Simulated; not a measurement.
# A Hubbard U under G0W0: LiNbO3 (R3c)

How do the start's gap and the G0W0 gap of LiNbO3 (R3c) follow the U on Nb d?

Program: an electronic-structure code. Level of theory: G0W0 on a series of starts, plane waves, PAW. Results are calculated unless marked as measured.

## Step 1: Set-up

Symmetry: R3c, No. 161, trigonal system. Conventional cell: a = 5.152 Å, b = 5.152 Å, c = 13.869 Å, α = 90.00°, β = 90.00°, γ = 120.00°. Nearest to Li lie 6 O at 2.07 to 2.24 Å. Nearest to Nb lie 6 O at 1.88 to 2.13 Å. Nearest to O lie 2 Nb at 1.88 to 2.13 Å and 2 Li at 2.07 to 2.24 Å. Farther neighbours and most contacts between anions are not listed.

The cell and positions come from the Crystallography Open Database and are kept as given unless a step says otherwise.

## Step 2: Start PBE

G0W0 replaces the xc potential by the self-energy, built once from these orbitals. Only a window of levels is corrected, while the sums run over the empty bands that the input names. This step takes PAW set soft_1 files.

This step: G0W0 on PBE, plane waves, PAW; PAW set soft_1.

Contents of input.yaml:

```yaml
crystal:
  lattice:
    - [2.5758, 1.4871388234, 4.623]
    - [-2.5758, 1.4871388234, 4.623]
    - [0.0, -2.9742776468, 4.623]
  atoms:
    - { symbol: Li, position: [0.2815, 0.2815, 0.2815] }
    - { symbol: Li, position: [0.7815, 0.7815, 0.7815] }
    - { symbol: Nb, position: [5.5e-05, 5.5e-05, 5.5e-05] }
    - { symbol: Nb, position: [0.500055, 0.500055, 0.500055] }
    - { symbol: O, position: [0.11231, 0.35836, 0.71959] }
    - { symbol: O, position: [0.71959, 0.11231, 0.35836] }
    - { symbol: O, position: [0.35836, 0.71959, 0.11231] }
    - { symbol: O, position: [0.21959, 0.85836, 0.61231] }
    - { symbol: O, position: [0.85836, 0.61231, 0.21959] }
    - { symbol: O, position: [0.61231, 0.21959, 0.85836] }
kpoints:
  mp_grid: { grid: [4, 4, 4] }
hamiltonian:
  xc: pbe
  pseudopotentials: { kind: paw, paw: { folder: soft_1 } }
scf:
  occupations: { method: fixed }
gw:
  n_empty_bands: 443
  ecut_chi: 150.0
  qp_bands: [v3, c3]
  qp_kpoints: band_edges
  screening: { model: contour_deformation }
```

Run with:

```
> dft run input.yaml --threads 3 --pin off --max-ram 92160MiB --backend cuda --events-out ev --progress --plain --runs-dir out --devices 1 --max-vram 13GiB
```

Numbers of over 12 decimals in the logs are rounded to 6 here.

What it wrote:

```text
GPUs: using 1 of 1 available (devices: 1).
Engine: dft, x86_64-unknown-linux-gnu
Pseudopotentials: kind: paw
Pseudopotential: Li, paw, valence charge 3, recommended cutoff 420 eV (normal), soft_1/Li.paw
Pseudopotential: Nb, paw, valence charge 13, recommended cutoff 420 eV (normal), soft_1/Nb.paw
Pseudopotential: O, paw, valence charge 6, recommended cutoff 420 eV (normal), soft_1/O.paw
Functional definition: PBE
  parameter kappa = 0.804
  parameter beta = 0.066725
  exchange = pbe_x(kappa = kappa, mu = beta*pi^2/3)
  correlation = pbe_c(beta = beta)
device memory: the entry about to start is reckoned to put 2.4 GiB on a device that reports 42.7 GiB free (of which the cap on the GPU budget leaves the run 13.0 GiB)
GPU FFT provider: cuFFT
GPU libraries: cuBLAS 13.8.2, cuFFT 12.4.0, cuSOLVER 12.3.4
Crystal: 10 atoms, lattice volume = 106.252 Å³
Basis set: ecut = 420 eV, 2091 PW (Γ)
Bands: 44, of which v1, the nominal top of the filled ones, is band 34 counted from 1 (33 counted from 0)
Symmetry: 6 space group operations
Space group: R3c (ITA 161), of the structure as read, at distance tolerance 4.7e-5 Å
k-points: 13 of 64 (time reversal used)
Non-local potential: Li, projectors of the file, l = 0: 3, l = 1: 2, l = 2: 1
Non-local potential: Nb, projectors of the file, l = 0: 3, l = 1: 2, l = 2: 2, l = 3: 1
Non-local potential: O, projectors of the file, l = 0: 2, l = 1: 2, l = 2: 1
PAW form: soft (Blöchl's): semilocal exchange-correlation on the pseudo side does not see the compensation charge
PAW one-centre angular grid: Li, 110 points (default); XC on 96 Gauss nodes
PAW one-centre angular grid: Nb, 590 points (default); XC on 64 Gauss nodes
PAW one-centre angular grid: O, 110 points (default); XC on 64 Gauss nodes
Initial density: superposition of atomic densities (chi_scale 0.1, normalization cell, long waves kept (reshape's long-wave potential 0.00 eV rms))
Initial wavefunctions: pseudopotential atomic-orbital guess
GPU buffer pool allocated for 64000 grid points (all kernels)
GPU transforms: local potential and band sums: pruned to the plane-wave sphere, on 40×40×40
Functional: x = pbe(κ = 0.804, μ = 0.219515), c = pbe(β = 0.066725)
SCF iter   1: F=—  HF=-12931.266377 eV  |F-HF|=—  |Δ(HF+E_count)|=         —  Δρ=9.52e-2  dr2=9.94e0  ethr=3.10e-3  ⟨swp⟩=4.0  Hψ=2010  notcnv=0  defer=61
preconditioner: auto → Resta (q_TF=auto, 2.533 Å⁻¹)  ε∞=4.9  [insulator: Δε(μ)=4.999 eV  Ē_g=12.681 eV  n_scr=26 (ndim 8)  ℏωp=25.0 eV  f_vac=0.000  ε∞_Penn≈4.9]
SCF iter   2: F=—  HF=-12929.577406 eV  |F-HF|=—  |Δ(HF+E_count)|=    1.69e0  Δρ=4.65e-2  dr2=9.81e-1  ethr=3.10e-3  ⟨swp⟩=2.0  Hψ=1069  notcnv=0  defer=60
SCF iter   3: F=—  HF=-12929.501929 eV  |F-HF|=—  |Δ(HF+E_count)|=   7.55e-2  Δρ=2.20e-2  dr2=3.21e-1  ethr=1.44e-3  ⟨swp⟩=2.0  Hψ=791  notcnv=0  defer=96
SCF iter   4: F=—  HF=-12929.519468 eV  |F-HF|=—  |Δ(HF+E_count)|=   1.75e-2  Δρ=9.52e-3  dr2=5.87e-2  ethr=4.73e-4  ⟨swp⟩=2.0  Hψ=549  notcnv=0  defer=104
SCF iter   5: F=—  HF=-12929.528048 eV  |F-HF|=—  |Δ(HF+E_count)|=   8.58e-3  Δρ=2.18e-3  dr2=3.77e-3  ethr=8.63e-5  ⟨swp⟩=3.0  Hψ=991  notcnv=0  defer=104
SCF iter   6: F=—  HF=-12929.529167 eV  |F-HF|=—  |Δ(HF+E_count)|=   1.12e-3  Δρ=3.15e-4  dr2=1.25e-4  ethr=5.54e-6  ⟨swp⟩=2.0  Hψ=766  notcnv=0  defer=104
SCF iter   7: F=—  HF=-12929.529230 eV  |F-HF|=—  |Δ(HF+E_count)|=   6.33e-5  Δρ=4.91e-5  dr2=3.19e-6  ethr=1.84e-7  ⟨swp⟩=2.0  Hψ=793  notcnv=0  defer=50
SCF iter   8: F=—  HF=-12929.529234 eV  |F-HF|=—  |Δ(HF+E_count)|=   3.45e-6  Δρ=9.11e-6  dr2=1.05e-7  ethr=4.70e-9  ⟨swp⟩=2.2  Hψ=885  notcnv=0  defer=49
SCF iter   9: F=-12929.529234 eV  HF=-12929.529234 eV  |F-HF|=2.78e-9  |Δ(HF+E_count)|=   1.64e-7  Δρ=1.91e-6  dr2=4.01e-9  ethr=1.47e-10  ⟨swp⟩=9.2  Hψ=1875  notcnv=0
SCF 1 converged in 9 iterations: F = -12929.529234 eV  dr2 = 4.01e-9
[...]
device memory: the entry about to start is reckoned to put 3.1 GiB on a device that reports 42.7 GiB free (of which the cap on the GPU budget leaves the run 13.0 GiB)
NSCF: frozen V_eff on 13 k-points
[...]
device memory: the entry about to start is reckoned to put 6.4 GiB on a device that reports 42.7 GiB free (of which the cap on the GPU budget leaves the run 13.0 GiB)
NSCF: frozen V_eff on 13 k-points
G₀W₀ screening: q 1/13
[... further progress lines ...]
device memory: the entry about to start is reckoned to put 0.7 GiB on a device that reports 44.1 GiB free (of which the cap on the GPU budget leaves the run 13.0 GiB)
NSCF: frozen V_eff on 1 k-points
device memory: the entry about to start is reckoned to put 0.7 GiB on a device that reports 44.1 GiB free (of which the cap on the GPU budget leaves the run 13.0 GiB)
NSCF: frozen V_eff on 1 k-points
device memory: the entry about to start is reckoned to put 0.7 GiB on a device that reports 44.1 GiB free (of which the cap on the GPU budget leaves the run 13.0 GiB)
NSCF: frozen V_eff on 1 k-points
SCF converged after 9 iterations
Free energy (F): -12929.529234 eV
Harris-Foulkes:  -12929.529234 eV  (|F-HF|=2.78e-9)
Internal energy: -12929.529234 eV  (E = F + TS)
E sigma→0 (E₀):  -12929.529234 eV
Fermi energy:    7.227932 eV
--- Per-component energies (eV) ---
  E_band       = -524.419154
  E_kinetic    = 1794.698019
  E_local      = -4202.320460  (includes V_loc(G=0)·N_el)
  E_nonlocal   = 453.140253
  E_hartree    = 1466.289269
  E_xc         = -782.158574
  E_vxc        = -976.368759  (∫ρ·V_xc dr)
  E_paw        = -7185.268672  (= ΣΔE_a)
  E_vpaw       = -526.151540  (= ΣTr[D̂ρ^β])
  E_aug_tail   = 0.005261  (compensation charges beyond the density's cutoff)
  E_ewald      = -4473.914330
  E_smearing   = -0.000000  (= −TS)
  E_closure    = -0.000000  (closes the sum)
  Σ components = -12929.529234   (vs F -12929.529234, Δ=0.00e0)
--- Band table (eV; the first three rows and the last of 13) ---
  k-point 0: bands = [... 30 lower, 6.5393, 6.7578, 7.2279, 7.2279, 10.8490, 10.8490, 11.3180, 12.4303, ... 6 higher]
  k-point 1: bands = [... 30 lower, 6.7637, 6.8301, 7.0270, 7.1532, 10.8983, 11.0123, 11.4519, 12.1605, ... 6 higher]
  k-point 2: bands = [... 30 lower, 6.9386, 6.9386, 7.0139, 7.0139, 11.1552, 11.1552, 11.9774, 11.9774, ... 6 higher]
  k-point 12: bands = [... 30 lower, 6.9163, 6.9163, 6.9163, 6.9163, 11.9014, 11.9014, 12.0999, 12.0999, ... 6 higher]
--- G₀W₀: contour deformation, 6 samples at zero and on the imaginary axis and 1 off it, 64 q-points, 443 empty bands' worth ---
  eigenvalues of the whole cell's RPA ε∞ on this k-mesh (on a slab, of 1 + 4πα/V) = 4.9410, 5.1526, 5.1526; static W/v taken at q = 0 is 0.196663
  bands read: the sum over 477 bands ends inside a degenerate multiplet in 4 slots, whose members it reads at an even weight; the widest, k=2: bands 477 to 478 (counted from 1) at 1/2 each
  gw.qp_kpoints: band_edges: 13 of 13 stored k-points solved, in 1 pass; an edge of the gap read off the rows below is read off those points alone
    ik  band        ε_KS         Σx   Σc(E_QP)       V_xc       Z   E_QP_lin       E_QP  E_QP is
     0    32      6.7578   -25.9670     4.7445   -20.5814  0.7318     6.1090     6.1167  root
     0    33      7.2279   -25.7868     4.5451   -20.6816  0.7313     6.6625     6.6679  root
     0    34      7.2279   -25.7868     4.5451   -20.6816  0.7313     6.6625     6.6679  root
     0    35     10.8490   -13.7809    -4.9206   -19.6755  0.7744    11.8358    11.8230  root
     0    36     10.8490   -13.7809    -4.9206   -19.6755  0.7744    11.8358    11.8230  root
     0    37     11.3180   -14.0311    -4.9119   -19.9127  0.7668    12.3019    12.2877  root
     1    32      6.8301   -25.6584     4.5561   -20.5040  0.7307     6.2252     6.2318  root
     1    33      7.0270   -25.4550     4.5644   -20.3005  0.7290     6.4306     6.4369  root
     1    34      7.1532   -25.8241     4.5616   -20.6895  0.7309     6.5745     6.5802  root
     1    35     10.8983   -13.8518    -4.9722   -19.8021  0.7737    11.8893    11.8763  root
     1    36     11.0123   -13.7941    -4.9396   -19.7165  0.7728    12.0085    11.9951  root
     1    37     11.4519   -14.1059    -5.0581   -20.1719  0.7656    12.4755    12.4598  root
     2    32      6.9386   -25.7720     4.5813   -20.5967  0.7312     6.3384     6.3447  root
     2    33      7.0139   -25.6985     4.5967   -20.5085  0.7298     6.4142     6.4206  root
[...]
12    33      6.9163   -25.5578     4.5835   -20.3797  0.7288     6.3151     6.3217  root
    12    34      6.9163   -25.5578     4.5835   -20.3797  0.7288     6.3151     6.3217  root
    12    35     11.9014   -13.8561    -5.3476   -20.2080  0.7584    12.9234    12.9057  root
    12    36     11.9014   -13.8561    -5.3476   -20.2080  0.7584    12.9234    12.9057  root
    12    37     12.0999   -14.7308    -5.2905   -21.0986  0.7521    13.1988    13.1772  root
```

It took 25 s on 1 × NVIDIA H100 80GB HBM3 (shared by 6 runs) with 3 threads of AMD EPYC 7R13 (Zen 3), shared host; peak memory 1.7 GiB; 42 s of CPU time.

In the SCF lines HF is the Harris–Foulkes energy and dr2 the Hartree energy of the density residual, in eV; the loop may stop once dr2 is under the threshold and the program's other checks hold. Hψ counts applications of the Hamiltonian.

This step gave:

- bands summed: 477
- RPA ε∞ on this mesh (eigenvalues): 4.941, 5.153, 5.153
- plane waves in the screening matrix: 453
- q-points in the mesh: 64
- G0W0 gap on the mesh: 5.153 eV
- k of the valence top: 0, 0, 0
- k of the conduction bottom: 0, 0.25, -0.5
- starting gap on the mesh: 3.619 eV
- Z at the valence top: 0.7313
- Z at the conduction bottom: 0.7756
- least direct G0W0 gap on the computed points: 5.155 eV

The gap on the mesh goes from 3.62 eV to 5.15 eV, a correction of +1.53 eV. Between the two edge states, bare exchange in place of the xc potential would open the gap by 11.05 eV, and correlation takes back 9.51 eV.

## Step 3: Start PBE+U(Nb-d,2)

A Hubbard term shifts the chosen shell in the start, and with it the screening and the orbitals.

This step: G0W0 on PBE+U, plane waves, PAW; PAW set soft_1.

Changes to input.yaml since step 2:

```diff
@@ -20,2 +20,5 @@
   xc: pbe
+  hubbard:
+    projectors: ortho-atomic
+    sites: [{ species: Nb, l: d, u_eff: 2.0 }]
   pseudopotentials: { kind: paw, paw: { folder: soft_1 } }
```

What it wrote:

```text
GPUs: using 1 of 1 available (devices: 1).
[...]
GPU FFT provider: cuFFT
GPU libraries: cuBLAS 13.8.2, cuFFT 12.4.0, cuSOLVER 12.3.4
Crystal: 10 atoms, lattice volume = 106.252 Å³
Basis set: ecut = 420 eV, 2091 PW (Γ)
Bands: 44, of which v1, the nominal top of the filled ones, is band 34 counted from 1 (33 counted from 0)
[... 1 set-up line left out ...]
[...]
k-points: 13 of 64 (time reversal used)
[...]
GPU buffer pool allocated for 64000 grid points (all kernels)
[...]
SCF iter   1: F=—  HF=-12927.054815 eV  |F-HF|=—  |Δ(HF+E_count)|=         —  Δρ=9.90e-2  dr2=1.09e1  ethr=3.10e-3  ⟨swp⟩=4.0  Hψ=2010  notcnv=0  defer=61
[...]
SCF iter   9: F=-12925.257396 eV  HF=-12925.257396 eV  |F-HF|=7.89e-9  |Δ(HF+E_count)|=   2.94e-7  Δρ=2.50e-6  dr2=7.61e-9  ethr=1.47e-10  ⟨swp⟩=9.5  Hψ=1930  notcnv=0
SCF 1 converged in 9 iterations: F = -12925.257396 eV  dr2 = 7.61e-9
[...]
Occupation matrices written to <dir>
[...]
0    32      6.8304   -25.9647     4.7302   -20.5493  0.7357     6.1368     6.1452  root
     0    33      7.3117   -25.8263     4.5555   -20.6649  0.7351     6.6997     6.7058  root
     0    34      7.3117   -25.8263     4.5555   -20.6649  0.7351     6.6997     6.7058  root
     0    35     11.0878   -13.6488    -4.9381   -19.3010  0.7760    11.8085    11.8019  root
     0    36     11.0878   -13.6488    -4.9381   -19.3010  0.7760    11.8085    11.8019  root
     0    37     11.5490   -13.8715    -4.9336   -19.5358  0.7687    12.2873    12.2797  root
     1    32      6.9129   -25.6862     4.5665   -20.4654  0.7344     6.2510     6.2586  root
     1    33      7.1132   -25.4987     4.5730   -20.2850  0.7330     6.4653     6.4725  root
[...]
12    34      6.9988   -25.5974     4.5917   -20.3605  0.7328     6.3463     6.3537  root
    12    35     12.0915   -13.7183    -5.3413   -19.8585  0.7611    12.9009    12.8904  root
    12    36     12.0915   -13.7183    -5.3413   -19.8585  0.7611    12.9009    12.8904  root
    12    37     12.2844   -14.6072    -5.2894   -20.7823  0.7549    13.1836    13.1700  root
[key lines of the parts left out:]
SCF converged after 9 iterations
Free energy (F): -12925.257396 eV
Fermi energy:    7.311687 eV
```

Wall time 57 s (1 × NVIDIA H100 80GB HBM3 (shared by 6 runs) with 3 threads); peak memory 1.7 GiB.

Numbers from this step:

| Quantity | Value |
| --- | --- |
| bands summed | 477 |
| RPA ε∞ on this mesh (eigenvalues) | 4.774, 4.981, 4.981 |
| plane waves in the screening matrix | 453 |
| q-points in the mesh | 64 |
| G0W0 gap on the mesh | 5.092 eV |
| k of the valence top | 0, 0, 0 |
| k of the conduction bottom | 0, 0.25, -0.5 |
| starting gap on the mesh | 3.761 eV |
| Z at the valence top | 0.7351 |
| Z at the conduction bottom | 0.7773 |
| least direct G0W0 gap on the computed points | 5.096 eV |

Against the run with 4×4×4 mesh, 443 empty bands, screening to 150 eV, PAW set soft_1 files on PBE, the gap moves by −0.06 eV, while the start moved by +0.14 eV.

## Step 4: Start PBE+U(Nb-d,4)

Changes to input.yaml since step 3:

```diff
@@ -22,3 +22,3 @@
     projectors: ortho-atomic
-    sites: [{ species: Nb, l: d, u_eff: 2.0 }]
+    sites: [{ species: Nb, l: d, u_eff: 4.0 }]
   pseudopotentials: { kind: paw, paw: { folder: soft_1 } }
```

What it wrote:

```text
GPUs: using 1 of 1 available (devices: 1).
[...]
GPU FFT provider: cuFFT
GPU libraries: cuBLAS 13.8.2, cuFFT 12.4.0, cuSOLVER 12.3.4
Crystal: 10 atoms, lattice volume = 106.252 Å³
Basis set: ecut = 420 eV, 2091 PW (Γ)
Bands: 44, of which v1, the nominal top of the filled ones, is band 34 counted from 1 (33 counted from 0)
[... 1 set-up line left out ...]
[...]
k-points: 13 of 64 (time reversal used)
[...]
1    33      7.2062   -25.5485     4.5819   -20.2685  0.7374     6.4999     6.5081  root
[...]
12    34      7.0876   -25.6412     4.5993   -20.3398  0.7372     6.3771     6.3855  root
    12    35     12.3093   -13.5604    -5.3361   -19.4564  0.7642    12.8740    12.8692  root
    12    36     12.3093   -13.5604    -5.3361   -19.4564  0.7642    12.8740    12.8692  root
    12    37     12.4944   -14.4673    -5.2909   -20.4204  0.7581    13.1636    13.1566  root
[key lines of the parts left out:]
SCF converged after 9 iterations
Free energy (F): -12921.055191 eV
Fermi energy:    7.401831 eV
```

Wall time 72 s (1 × NVIDIA H100 80GB HBM3 (shared by 6 runs) with 3 threads); peak memory 1.7 GiB.

Numbers from this step:

* bands summed: 477
* RPA ε∞ on this mesh (eigenvalues): 4.603, 4.805, 4.805
* plane waves in the screening matrix: 453
* G0W0 gap on the mesh: 5.025 eV
* k of the valence top: 0, 0, 0
* k of the conduction bottom: 0, 0.25, -0.5
* starting gap on the mesh: 3.928 eV
* least direct G0W0 gap on the computed points: 5.030 eV

Against the run with 4×4×4 mesh, 443 empty bands, screening to 150 eV, PAW set soft_1 files on PBE+U(Nb-d,2), the gap moves by −0.07 eV, while the start moved by +0.17 eV.

## Step 5: Start PBE+U(Nb-d,6)

Changes to input.yaml since step 4:

```diff
@@ -22,3 +22,3 @@
     projectors: ortho-atomic
-    sites: [{ species: Nb, l: d, u_eff: 4.0 }]
+    sites: [{ species: Nb, l: d, u_eff: 6.0 }]
   pseudopotentials: { kind: paw, paw: { folder: soft_1 } }
```

What it wrote:

```text
GPUs: using 1 of 1 available (devices: 1).
[...]
GPU FFT provider: cuFFT
GPU libraries: cuBLAS 13.8.2, cuFFT 12.4.0, cuSOLVER 12.3.4
Crystal: 10 atoms, lattice volume = 106.252 Å³
Basis set: ecut = 420 eV, 2091 PW (Γ)
Bands: 44, of which v1, the nominal top of the filled ones, is band 34 counted from 1 (33 counted from 0)
[... 1 set-up line left out ...]
[...]
k-points: 13 of 64 (time reversal used)
[...]
1    33      7.3063   -25.6055     4.5911   -20.2511  0.7424     6.5337     6.5431  root
[...]
12    34      7.1829   -25.6899     4.6060   -20.3175  0.7421     6.4069     6.4165  root
    12    35     12.5610   -13.3781    -5.3311   -18.9902  0.7677    12.8431    12.8420  root
    12    36     12.5610   -13.3781    -5.3311   -18.9902  0.7677    12.8431    12.8420  root
    12    37     12.7362   -14.3091    -5.2950   -20.0041  0.7616    13.1387    13.1363  root
[key lines of the parts left out:]
SCF converged after 9 iterations
Free energy (F): -12916.933837 eV
Fermi energy:    7.498681 eV
```

The job ended after 79 s (1 × NVIDIA H100 80GB HBM3 (shared by 6 runs) with 3 threads; peak memory 1.7 GiB).

Numbers from this step:

```
bands summed                                 : 477
RPA ε∞ on this mesh (eigenvalues)            : 4.431, 4.624, 4.624
plane waves in the screening matrix          : 453
G0W0 gap on the mesh                         : 4.954 eV
k of the valence top                         : 0, 0, 0
k of the conduction bottom                   : 0, 0.25, -0.5
starting gap on the mesh                     : 4.125 eV
least direct G0W0 gap on the computed points : 4.957 eV
```

Against the run with 4×4×4 mesh, 443 empty bands, screening to 150 eV, PAW set soft_1 files on PBE+U(Nb-d,4), the gap moves by −0.07 eV, while the start moved by +0.20 eV.

## Step 6: The series

All with 4×4×4 mesh, 443 empty bands, screening to 150 eV, PAW set soft_1 files. Times are wall times on 1 × NVIDIA H100 80GB HBM3 (shared by 6 runs) with 3 threads of AMD EPYC 7R13 (Zen 3), shared host, good to a factor of about two.

```tsv
U on Nb d (eV)	starting gap (eV)	G0W0 gap (eV)	shift (eV)	mean RPA ε∞	time
0	3.62	5.15	+1.53	5.08	25 s
2	3.76	5.09	+1.33	4.91	57 s
4	3.93	5.03	+1.10	4.74	72 s
6	4.13	4.95	+0.83	4.56	79 s
```

## Step 7: What came out

```json
{
 "PBE": "start 3.62 eV, G0W0 5.15 eV",
 "PBE+U(Nb-d,2)": "start 3.76 eV, G0W0 5.09 eV",
 "PBE+U(Nb-d,4)": "start 3.93 eV, G0W0 5.03 eV",
 "PBE+U(Nb-d,6)": "start 4.13 eV, G0W0 4.95 eV",
 "known limits": "not at the basis limit; no spin-orbit coupling"
}
```

What this shows: From 0 to 6 eV the starting gap changes by +0.51 eV and the G0W0 gap by −0.20 eV, while the mean ε∞ goes from 5.08 to 4.56. The correction stays positive over the whole series, so no start here reproduces itself. Bands and cutoff are finite, so the gap is not at the basis limit. The miss can reach some tenths of an eV and take either sign; the mesh is an error of its own. The many-body steps are scalar-relativistic: spin-orbit coupling is not in them.

[Paths, hosts, dates, memory and timing lines, banners, echoed tables and standing remarks are left out of the program output.]

[Logs are printed without paths, hosts, clocks, repeated set-up lines and the standing remarks that a program may print on its own settings, such as how far it seeks lower states.]

[Runs of the session that timed out or met a known fault of the program may be left out.]

[Cells called generated may have been cut or substituted from an entry of the Crystallography Open Database or the Materials Project.]

[Hosts, paths, dates, database ids (printed as entryN), source tags and the programs' standing remarks are cut or masked in the printed files.]
